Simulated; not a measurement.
# Calculated records

```
MgPd (Pm-3m): phonons and vibrational spectra
1.0
     3.14194    0.00000    0.00000
     0.00000    3.14194    0.00000
     0.00000    0.00000    3.14194
Mg Pd
1 1
Direct
  0.00000 0.00000 0.00000
  0.50000 0.50000 0.50000
# method: DFT PBEsol, scalar-relativistic, plane waves, PAW; PAW set soft_1
# program: unnamed code
# settings of one run: cutoff 420 eV, 16×16×16 k-mesh, 4×4×4 q-mesh, Methfessel-Paxton occupations, smearing width 0.2 eV, PAW set soft 1
# cost: 2 runs, 9.4 min in all on 4 threads of Arm Neoverse V1, shared host (the runs of this entry)
# notes: The program’s warnings: eigensolver not converged. With no gap, or one that is small against the smearing, the frequencies hang on the k mesh and the smearing, most of all near Kohn anomalies. The PAW files were made for PBE and serve the other functionals too. A phonon run warned that its eigensolver left some bands unconverged in a pass. These are harmonic frequencies at zero temperature: anharmonic shifts, linewidths and thermal expansion are left out.
# space group (within 0.01 Å): Pm-3m
# volume per atom: 15.5 Å³
# electronic character: no gap on this mesh
# highest optical mode at the zone centre (no LO-TO term): 248 cm⁻¹
# lowest optical zone-centre mode: 248 cm⁻¹
# lowest mode on the q mesh (acoustic modes at Γ apart): 57.1 cm⁻¹
# highest frequency on the path or at a solved wavevector: 321 cm⁻¹
# zero-point energy per atom: 34.2 meV
# heat capacity at 300 K: 23.1 J/(mol atoms K)
# vibrational entropy at 300 K: 32.3 J/(mol atoms K)
# Debye temperature (second moment): 377 K
# imaginary modes on the 4×4×4 q mesh: none
```

[Logs are printed without paths, hosts, clocks, repeated set-up lines and the standing remarks that a program may print on its own settings, such as how far it seeks lower states.]

[Hosts, paths, dates, database ids (printed as entryN), source tags and the programs' standing remarks are cut or masked in the printed files.]
